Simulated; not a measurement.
# Preparing Na3ScF6 (P2_1/c) as a host crystal, part 3 of 3

Aim: the runs on the perfect crystal Na3ScF6 (P2_1/c) that a defect calculation needs first.

Plane-wave PAW DFT, LDA; relaxation of the host's cell and atoms (the session's first sound run).

So far. Step 3 (Dielectric tensors of the host): The principal values of the electronic dielectric tensor are 2.10, 2.11 and 2.13. The principal values of the static dielectric tensor are 6.13, 7.03 and 30.48.

**5. Defect free supercell relaxed from displaced atoms**

This step: plane-wave PAW DFT, LDA; relaxation of the defect-free supercell from random displacements, a test of the host's stability.

Contents of pristine.rattled/input.yaml:

```yaml
crystal:
  lattice:
    - [-10.6814662108, 5.6882105763, 7.8419365498]
    - [0.1720066613, -5.6882105763, 7.8599711386]
    - [10.6814662108, 5.6882105763, -7.8419365498]
  atoms:
    - { symbol: Na, position: [0.3496657834, 0.2703873092, 0.3597435248] }
    - { symbol: Na, position: [0.3496657834, 0.7703873092, 0.8597435248] }
    - { symbol: Na, position: [0.8496657834, 0.2703873092, 0.8597435248] }
    - { symbol: Na, position: [0.8496657834, 0.7703873092, 0.3597435248] }
    - { symbol: Na, position: [0.0893562156, 0.4796126908, 0.3292784742] }
    - { symbol: Na, position: [0.0893562156, 0.9796126908, 0.8292784742] }
    - { symbol: Na, position: [0.5893562156, 0.4796126908, 0.8292784742] }
    - { symbol: Na, position: [0.5893562156, 0.9796126908, 0.3292784742] }
    - { symbol: Na, position: [0.1503342166, 0.2296126908, 0.6402564752] }
    - { symbol: Na, position: [0.1503342166, 0.7296126908, 0.1402564752] }
    - { symbol: Na, position: [0.6503342166, 0.2296126908, 0.1402564752] }
    - { symbol: Na, position: [0.6503342166, 0.7296126908, 0.6402564752] }
    - { symbol: Na, position: [0.4106437844, 0.0203873092, 0.6707215258] }
    - { symbol: Na, position: [0.4106437844, 0.5203873092, 0.1707215258] }
    - { symbol: Na, position: [0.9106437844, 0.0203873092, 0.1707215258] }
    - { symbol: Na, position: [0.9106437844, 0.5203873092, 0.6707215258] }
    - { symbol: Na, position: [0.25, 0.25, 0.5] }
    - { symbol: Na, position: [0.25, 0.75, 0.0] }
    - { symbol: Na, position: [0.75, 0.25, 0.0] }
    - { symbol: Na, position: [0.75, 0.75, 0.5] }
    - { symbol: Na, position: [0.25, 0.0, 0.75] }
    - { symbol: Na, position: [0.25, 0.5, 0.25] }
    - { symbol: Na, position: [0.75, 0.0, 0.25] }
    - { symbol: Na, position: [0.75, 0.5, 0.75] }
    - { symbol: Sc, position: [0.0, 0.25, 0.75] }
    - { symbol: Sc, position: [0.0, 0.75, 0.25] }
    - { symbol: Sc, position: [0.5, 0.25, 0.25] }
    - { symbol: Sc, position: [0.5, 0.75, 0.75] }
    - { symbol: Sc, position: [0.0, 0.0, 0.0] }
    - { symbol: Sc, position: [0.0, 0.5, 0.5] }
    - { symbol: Sc, position: [0.5, 0.0, 0.5] }
    - { symbol: Sc, position: [0.5, 0.5, 0.0] }
    - { symbol: F, position: [0.1843281706, 0.4187650399, 0.0209841872] }
    - { symbol: F, position: [0.1843281706, 0.9187650399, 0.5209841872] }
    - { symbol: F, position: [0.6843281706, 0.4187650399, 0.5209841872] }
    - { symbol: F, position: [0.6843281706, 0.9187650399, 0.0209841872] }
    - { symbol: F, position: [0.1022191472, 0.3312349601, 0.5155631307] }
    - { symbol: F, position: [0.1022191472, 0.8312349601, 0.0155631307] }
    - { symbol: F, position: [0.6022191472, 0.3312349601, 0.0155631307] }
    - { symbol: F, position: [0.6022191472, 0.8312349601, 0.5155631307] }
    - { symbol: F, position: [0.3156718294, 0.0812349601, 0.9790158128] }
    - { symbol: F, position: [0.3156718294, 0.5812349601, 0.4790158128] }
    - { symbol: F, position: [0.8156718294, 0.0812349601, 0.4790158128] }
    - { symbol: F, position: [0.8156718294, 0.5812349601, 0.9790158128] }
    - { symbol: F, position: [0.3977808528, 0.1687650399, 0.4844368693] }
    - { symbol: F, position: [0.3977808528, 0.6687650399, 0.9844368693] }
    - { symbol: F, position: [0.8977808528, 0.1687650399, 0.9844368693] }
    - { symbol: F, position: [0.8977808528, 0.6687650399, 0.4844368693] }
    - { symbol: F, position: [0.0625393278, 0.0448663209, 0.6629522983] }
    - { symbol: F, position: [0.0625393278, 0.5448663209, 0.1629522983] }
    - { symbol: F, position: [0.5625393278, 0.0448663209, 0.1629522983] }
    - { symbol: F, position: [0.5625393278, 0.5448663209, 0.6629522983] }
    - { symbol: F, position: [0.1180859773, 0.2051336791, 0.2676730069] }
    - { symbol: F, position: [0.1180859773, 0.7051336791, 0.7676730069] }
    - { symbol: F, position: [0.6180859773, 0.2051336791, 0.7676730069] }
    - { symbol: F, position: [0.6180859773, 0.7051336791, 0.2676730069] }
    - { symbol: F, position: [0.4374606722, 0.4551336791, 0.3370477017] }
    - { symbol: F, position: [0.4374606722, 0.9551336791, 0.8370477017] }
    - { symbol: F, position: [0.9374606722, 0.4551336791, 0.8370477017] }
    - { symbol: F, position: [0.9374606722, 0.9551336791, 0.3370477017] }
    - { symbol: F, position: [0.3819140227, 0.2948663209, 0.7323269931] }
    - { symbol: F, position: [0.3819140227, 0.7948663209, 0.2323269931] }
    - { symbol: F, position: [0.8819140227, 0.2948663209, 0.2323269931] }
    - { symbol: F, position: [0.8819140227, 0.7948663209, 0.7323269931] }
    - { symbol: F, position: [0.3482985605, 0.3320145799, 0.913991004] }
    - { symbol: F, position: [0.3482985605, 0.8320145799, 0.413991004] }
    - { symbol: F, position: [0.8482985605, 0.3320145799, 0.413991004] }
    - { symbol: F, position: [0.8482985605, 0.8320145799, 0.913991004] }
    - { symbol: F, position: [0.0819764241, 0.4179854201, 0.7662839806] }
    - { symbol: F, position: [0.0819764241, 0.9179854201, 0.2662839806] }
    - { symbol: F, position: [0.5819764241, 0.4179854201, 0.2662839806] }
    - { symbol: F, position: [0.5819764241, 0.9179854201, 0.7662839806] }
    - { symbol: F, position: [0.1517014395, 0.1679854201, 0.086008996] }
    - { symbol: F, position: [0.1517014395, 0.6679854201, 0.586008996] }
    - { symbol: F, position: [0.6517014395, 0.1679854201, 0.586008996] }
    - { symbol: F, position: [0.6517014395, 0.6679854201, 0.086008996] }
    - { symbol: F, position: [0.4180235759, 0.0820145799, 0.2337160194] }
    - { symbol: F, position: [0.4180235759, 0.5820145799, 0.7337160194] }
    - { symbol: F, position: [0.9180235759, 0.0820145799, 0.7337160194] }
    - { symbol: F, position: [0.9180235759, 0.5820145799, 0.2337160194] }
basis:
  ecutwfc: 420
  xc_grid: 2
hamiltonian:
  xc: lda
kpoints:
  mp_grid: { grid: [1, 1, 1] }
scf:
  occupations: { method: fermi_dirac, width: 0.01 }
  max_iter: 80
output:
  forces: true
relax:
  f_tol: 0.01
  max_steps: 120
  random_displacement: { amplitude: 0.08, seed: 4277 }
checkpoint:
  write: "../pristine.rattled.run"
  compress: false
  write_wavefunctions: false
  write_every: 100000
```

Run with:

```console
$ dft run input.yaml --threads 4 --pin off --max-ram 7536MiB --backend cpu --events-out ev --progress --plain --runs-dir out
```

Numbers of over 12 decimals in the logs are rounded to 6 here.

The log of the run:

```text
[...]
Crystal: 80 atoms, lattice volume = 970.464 Å³
Basis set: ecut = 420 eV, 18977 PW (Γ), exchange–correlation on 200×144×200 points (8 copies of the dense FFT grid, shifted against one another)
Bands: 400, of which v1, the nominal top of the filled ones, is band 320 counted from 1 (319 counted from 0)
Symmetry: 1 space group operations
k-points: 1
[...]
SCF iter   1: F=—  HF=-90139.332879 eV  |F-HF|=—  |Δ(HF+E_count)|=         —  Δρ=2.04e-2  dr2=2.84e0  ethr=1.77e-3  ⟨swp⟩=6.0  Hψ=1488  notcnv=0  defer=53
[...]
SCF iter   7: F=-90138.445929 eV  HF=-90138.445928 eV  |F-HF|=2.19e-7  |Δ(HF+E_count)|=   4.73e-6  Δρ=1.23e-5  dr2=1.12e-6  ethr=3.91e-10  ⟨swp⟩=3.0  Hψ=1044  notcnv=0
SCF 1 converged in 7 iterations: F = -90138.445929 eV  dr2 = 1.12e-6
[...]
relax step   1: F+E_penalty+E_count = -90138.44592866 eV  Δ(F+E_penalty+E_count) = +0.000e0 eV  max|allowed force component| = 2.623e0 eV/Å  Δτ_max = 0.0000 Å  (7 SCF iters, dr2 threshold 2.50e-6 eV, accepted)
[...]
relax step   2: F+E_penalty+E_count = -90139.65672891 eV  Δ(F+E_penalty+E_count) = -1.211e0 eV  max|allowed force component| = 1.352e0 eV/Å  Δτ_max = 0.0628 Å  (6 SCF iters, dr2 threshold 1.00e-4 eV, accepted)
relax step   3: F+E_penalty+E_count = -90140.24988681 eV  Δ(F+E_penalty+E_count) = -5.932e-1 eV  max|allowed force component| = 2.477e-2 eV/Å  Δτ_max = 0.0873 Å  (6 SCF iters, dr2 threshold 1.00e-4 eV, accepted)
relax step   4: F+E_penalty+E_count = -90140.24989056 eV  Δ(F+E_penalty+E_count) = -3.750e-6 eV  max|allowed force component| = 2.473e-2 eV/Å  Δτ_max = 0.0000 Å  (4 SCF iters, accepted)
SCF iter   1: F=—  HF=-90140.259998 eV  |F-HF|=—  |Δ(HF+E_count)|=         —  Δρ=2.07e-3  dr2=2.16e-2  ethr=4.73e-5  ⟨swp⟩=3.0  Hψ=622  notcnv=0  defer=75
[...]
SCF iter   7: F=-90140.252394 eV  HF=-90140.252394 eV  |F-HF|=3.91e-8  |Δ(HF+E_count)|=   1.28e-8  Δρ=2.89e-6  dr2=5.52e-8  ethr=1.56e-11  ⟨swp⟩=3.0  Hψ=1044  notcnv=0
SCF 5 converged in 7 iterations: F = -90140.252394 eV  dr2 = 5.52e-8
relax step   5: F+E_penalty+E_count = -90140.25239432 eV  Δ(F+E_penalty+E_count) = -2.504e-3 eV  max|allowed force component| = 2.782e-3 eV/Å  Δτ_max = 0.0277 Å  (7 SCF iters, accepted)
SCF converged after 7 iterations
Free energy (F): -90140.252394 eV
[...]
Internal energy: -90140.252394 eV  (E = F + TS)
E sigma→0 (E₀):  -90140.252394 eV
Fermi energy:    4.812760 eV
[...]
--- Forces (eV/Å), atoms counted from 1 ---
  atom   1  Na     0.00079888    -0.00066409    -0.00095061
  atom   2  Na     0.00016187    -0.00034073    -0.00131066
  atom   3  Na     0.00015777     0.00068670     0.00041775
  atom   4  Na     0.00134549    -0.00021320    -0.00089929
  atom   5  Na     0.00036652     0.00024870     0.00122500
  atom   6  Na    -0.00151270    -0.00018547     0.00048953
  atom   7  Na    -0.00131499    -0.00082008     0.00165011
  atom   8  Na    -0.00015703     0.00013427    -0.00095249
  atom   9  Na    -0.00163977     0.00001574     0.00133426
  atom  10  Na    -0.00027317    -0.00019640     0.00048891
  atom  11  Na    -0.00025752    -0.00091169     0.00000119
  atom  12  Na    -0.00198197     0.00061281     0.00118640
  atom  13  Na     0.00087773     0.00061105    -0.00080837
  atom  14  Na     0.00086173     0.00041183     0.00064222
  atom  15  Na     0.00059742     0.00025942    -0.00069762
  atom  16  Na    -0.00016074     0.00016532     0.00047190
  atom  17  Na     0.00037139     0.00009051     0.00067562
  atom  18  Na    -0.00050501    -0.00039038     0.00000311
  atom  19  Na     0.00036293     0.00009299    -0.00049778
  atom  20  Na     0.00018158     0.00007540    -0.00017640
  atom  21  Na     0.00028381     0.00051263     0.00041029
  atom  22  Na    -0.00003792    -0.00014775    -0.00042348
  atom  23  Na    -0.00005977    -0.00043293    -0.00046726
  atom  24  Na    -0.00033002    -0.00045876     0.00051104
  atom  25  Sc    -0.00083013     0.00103886     0.00042380
  atom  26  Sc     0.00278262     0.00012414     0.00005603
  atom  27  Sc    -0.00121749    -0.00074189    -0.00011532
  atom  28  Sc     0.00184710     0.00087889     0.00031433
  atom  29  Sc     0.00041634    -0.00060247     0.00035763
  atom  30  Sc     0.00087006     0.00050200    -0.00025400
  atom  31  Sc     0.00114499     0.00056699     0.00053937
  atom  32  Sc     0.00047593    -0.00123675    -0.00085759
  atom  33  F      0.00080573    -0.00037025     0.00116888
  atom  34  F      0.00045179    -0.00054811    -0.00008570
  atom  35  F      0.00034198     0.00134109    -0.00003296
  atom  36  F      0.00027731     0.00057316    -0.00037668
  atom  37  F     -0.00037479     0.00130245     0.00068580
  atom  38  F     -0.00045784     0.00038754    -0.00009302
  atom  39  F     -0.00089502     0.00007724    -0.00056536
  atom  40  F     -0.00019937     0.00057275     0.00040696
[...]
atom  69  F     -0.00014803    -0.00034334     0.00014660
  atom  70  F      0.00024291     0.00012681     0.00009604
  atom  71  F      0.00118747     0.00007215    -0.00067792
  atom  72  F     -0.00156100     0.00027695     0.00023844
  atom  73  F     -0.00053724    -0.00011641    -0.00032682
  atom  74  F      0.00160875    -0.00115300    -0.00074593
  atom  75  F      0.00071327     0.00106438     0.00008524
  atom  76  F     -0.00012581     0.00001458    -0.00041661
  atom  77  F      0.00068465     0.00004798     0.00083318
  atom  78  F     -0.00073850     0.00014984     0.00047614
  atom  79  F      0.00086851    -0.00020007    -0.00011430
  atom  80  F     -0.00133533    -0.00064214     0.00060655
  max |Σ_I F_I| component: 1.51e-5 eV/Å
--- Relaxed structure (5 steps of the walk, 5 accepted, 0 SCFs on fresh bases) ---
  F+E_penalty+E_count = -90140.25239432 eV   max|allowed force component| = 2.782e-3 eV/Å
  atoms:
    - { symbol: Na, position: [0.350238, 0.270029, 0.360116] }
    - { symbol: Na, position: [0.349959, 0.769947, 0.860002] }
    - { symbol: Na, position: [0.849780, 0.269441, 0.859512] }
    - { symbol: Na, position: [0.850005, 0.769726, 0.359846] }
    - { symbol: Na, position: [0.089403, 0.478394, 0.328823] }
    - { symbol: Na, position: [0.089612, 0.978755, 0.829701] }
    - { symbol: Na, position: [0.589294, 0.478217, 0.829221] }
    - { symbol: Na, position: [0.589729, 0.978932, 0.329072] }
    - { symbol: Na, position: [0.150002, 0.228486, 0.640155] }
    - { symbol: Na, position: [0.150798, 0.728778, 0.140288] }
    - { symbol: Na, position: [0.650855, 0.229068, 0.140523] }
    - { symbol: Na, position: [0.650220, 0.728966, 0.640375] }
    - { symbol: Na, position: [0.410962, 0.019743, 0.670838] }
    - { symbol: Na, position: [0.410706, 0.519096, 0.170270] }
    - { symbol: Na, position: [0.911039, 0.019739, 0.170755] }
    - { symbol: Na, position: [0.910701, 0.519347, 0.670653] }
    - { symbol: Na, position: [0.250413, 0.249176, 0.500126] }
    - { symbol: Na, position: [0.250543, 0.749485, 0.000289] }
    - { symbol: Na, position: [0.750539, 0.249492, 0.000257] }
    - { symbol: Na, position: [0.750477, 0.749153, 0.500093] }
    - { symbol: Na, position: [0.250071, -0.000876, 0.749691] }
    - { symbol: Na, position: [0.250326, 0.499580, 0.250233] }
    - { symbol: Na, position: [0.750414, -0.000255, 0.250160] }
    - { symbol: Na, position: [0.750095, 0.499165, 0.749918] }
    - { symbol: Sc, position: [0.000272, 0.249500, 0.750093] }
    - { symbol: Sc, position: [0.000230, 0.749335, 0.249869] }
    - { symbol: Sc, position: [0.500270, 0.249607, 0.250091] }
    - { symbol: Sc, position: [0.500250, 0.749674, 0.750269] }
    - { symbol: Sc, position: [0.000491, -0.000762, 0.000156] }
    - { symbol: Sc, position: [0.000872, 0.499624, 0.500444] }
    - { symbol: Sc, position: [0.500407, -0.000906, 0.499940] }
    - { symbol: Sc, position: [0.500713, 0.499628, 0.000359] }
    - { symbol: F, position: [0.184576, 0.417866, 0.020943] }
    - { symbol: F, position: [0.184684, 0.918951, 0.521123] }
    - { symbol: F, position: [0.684580, 0.418789, 0.521211] }
    - { symbol: F, position: [0.684764, 0.919049, 0.021379] }
    - { symbol: F, position: [0.102700, 0.330395, 0.515818] }
    - { symbol: F, position: [0.102758, 0.830607, 0.015846] }
    - { symbol: F, position: [0.603245, 0.331358, 0.016561] }
    - { symbol: F, position: [0.602516, 0.830191, 0.515454] }
    - { symbol: F, position: [0.315930, 0.081456, 0.979287] }
    - { symbol: F, position: [0.315920, 0.581110, 0.479355] }
    - { symbol: F, position: [0.816030, 0.081647, 0.479379] }
    - { symbol: F, position: [0.815722, 0.580398, 0.978902] }
    - { symbol: F, position: [0.398523, 0.168389, 0.484860] }
    - { symbol: F, position: [0.398498, 0.668380, 0.984886] }
    - { symbol: F, position: [0.898105, 0.167738, 0.984246] }
    - { symbol: F, position: [0.899163, 0.669147, 0.485662] }
    - { symbol: F, position: [0.062813, 0.044959, 0.662352] }
    - { symbol: F, position: [0.062709, 0.544038, 0.162870] }
    - { symbol: F, position: [0.562898, 0.044511, 0.163193] }
    - { symbol: F, position: [0.562888, 0.544909, 0.663035] }
    - { symbol: F, position: [0.118402, 0.204299, 0.267749] }
    - { symbol: F, position: [0.119956, 0.705067, 0.768535] }
    - { symbol: F, position: [0.619090, 0.204232, 0.767835] }
    - { symbol: F, position: [0.619004, 0.704870, 0.268140] }
    - { symbol: F, position: [0.437659, 0.454569, 0.337083] }
    - { symbol: F, position: [0.437805, 0.954945, 0.837395] }
    - { symbol: F, position: [0.937693, 0.454493, 0.837201] }
    - { symbol: F, position: [0.937558, 0.954465, 0.336547] }
    - { symbol: F, position: [0.383970, 0.295012, 0.733306] }
    - { symbol: F, position: [0.381962, 0.793680, 0.232108] }
    - { symbol: F, position: [0.882882, 0.294677, 0.232844] }
    - { symbol: F, position: [0.883504, 0.794619, 0.732978] }
    - { symbol: F, position: [0.348802, 0.331208, 0.913784] }
    - { symbol: F, position: [0.348728, 0.831481, 0.414207] }
    - { symbol: F, position: [0.849037, 0.332017, 0.414519] }
    - { symbol: F, position: [0.848604, 0.831003, 0.913717] }
    - { symbol: F, position: [0.082475, 0.418175, 0.767013] }
    - { symbol: F, position: [0.082257, 0.917070, 0.266021] }
    - { symbol: F, position: [0.582442, 0.417515, 0.266474] }
    - { symbol: F, position: [0.582306, 0.917921, 0.766762] }
    - { symbol: F, position: [0.152321, 0.167929, 0.086753] }
    - { symbol: F, position: [0.152416, 0.667235, 0.586021] }
    - { symbol: F, position: [0.651884, 0.166936, 0.585580] }
    - { symbol: F, position: [0.652422, 0.668142, 0.086702] }
    - { symbol: F, position: [0.418349, 0.081365, 0.233679] }
    - { symbol: F, position: [0.418469, 0.581519, 0.733970] }
    - { symbol: F, position: [0.918318, 0.080989, 0.733394] }
    - { symbol: F, position: [0.918512, 0.581604, 0.233980] }
```

It took 39 s on 4 threads of Arm Neoverse V1, shared host; peak memory 1.4 GiB; 2.4 min of CPU time.

Step by step:

```csv
step,energy less that of the first step (eV),largest force component (eV/Å)
1,0.0000,2.6234
2,-1.2108,1.3520
3,-1.8040,0.0248
4,-1.8040,0.0247
5,-1.8065,0.0028
```

The atoms that moved most (Å, from the sites as typed, ahead of the random displacement, the mean shift of all atoms taken out):

```csv
atom,dx,dy,dz,length
F61,-0.008,0.010,0.011,0.017
F54,-0.008,0.010,0.009,0.015
F49,-0.006,-0.009,0.009,0.014
F64,-0.007,0.008,0.007,0.013
Na9,0.005,-0.002,-0.009,0.011
Na7,0.003,0.001,-0.009,0.010
F48,0.002,0.006,0.006,0.009
F55,-0.006,0.005,0.001,0.008
```

The relaxation ends 23 meV an atom lower than the displaced start, with a largest force component of 0.0028 eV/Å.

**6. Results**

- primitive cell vectors, lengths: 5.427, 5.688, 9.447 Å
- electronic dielectric constant: principal values (2.10, 2.11, 2.13)
- static dielectric constant: principal values (6.13, 7.03, 30.48)
- gap on the k-mesh of the response run (PBEsol): 7.33 eV
- symmetric supercell less the displaced and relaxed one: 0.000 eV

In words: Step 5: The energy fell by 1.806 eV from the randomly displaced start; against the sites as typed, F61 ends farthest off, by 0.02 Å, once the mean shift is taken out. The displaced cell ends within 0.01 eV of the symmetric one, so no lower structure shows in this supercell. The k-mesh can miss the band edges, so this gap is an upper bound at this level. All at zero temperature.

[Logs are printed without paths, hosts, clocks, repeated set-up lines and the standing remarks that a program may print on its own settings, such as how far it seeks lower states.]

[Hosts, paths, dates, database ids (printed as entryN), source tags and the programs' standing remarks are cut or masked in the printed files.]

[Runs of the host that timed out are not shown.]

[For some hosts the program warned that the k-mesh of the response run may be too coarse for force constants and the static dielectric constant; such warnings are not always shown.]
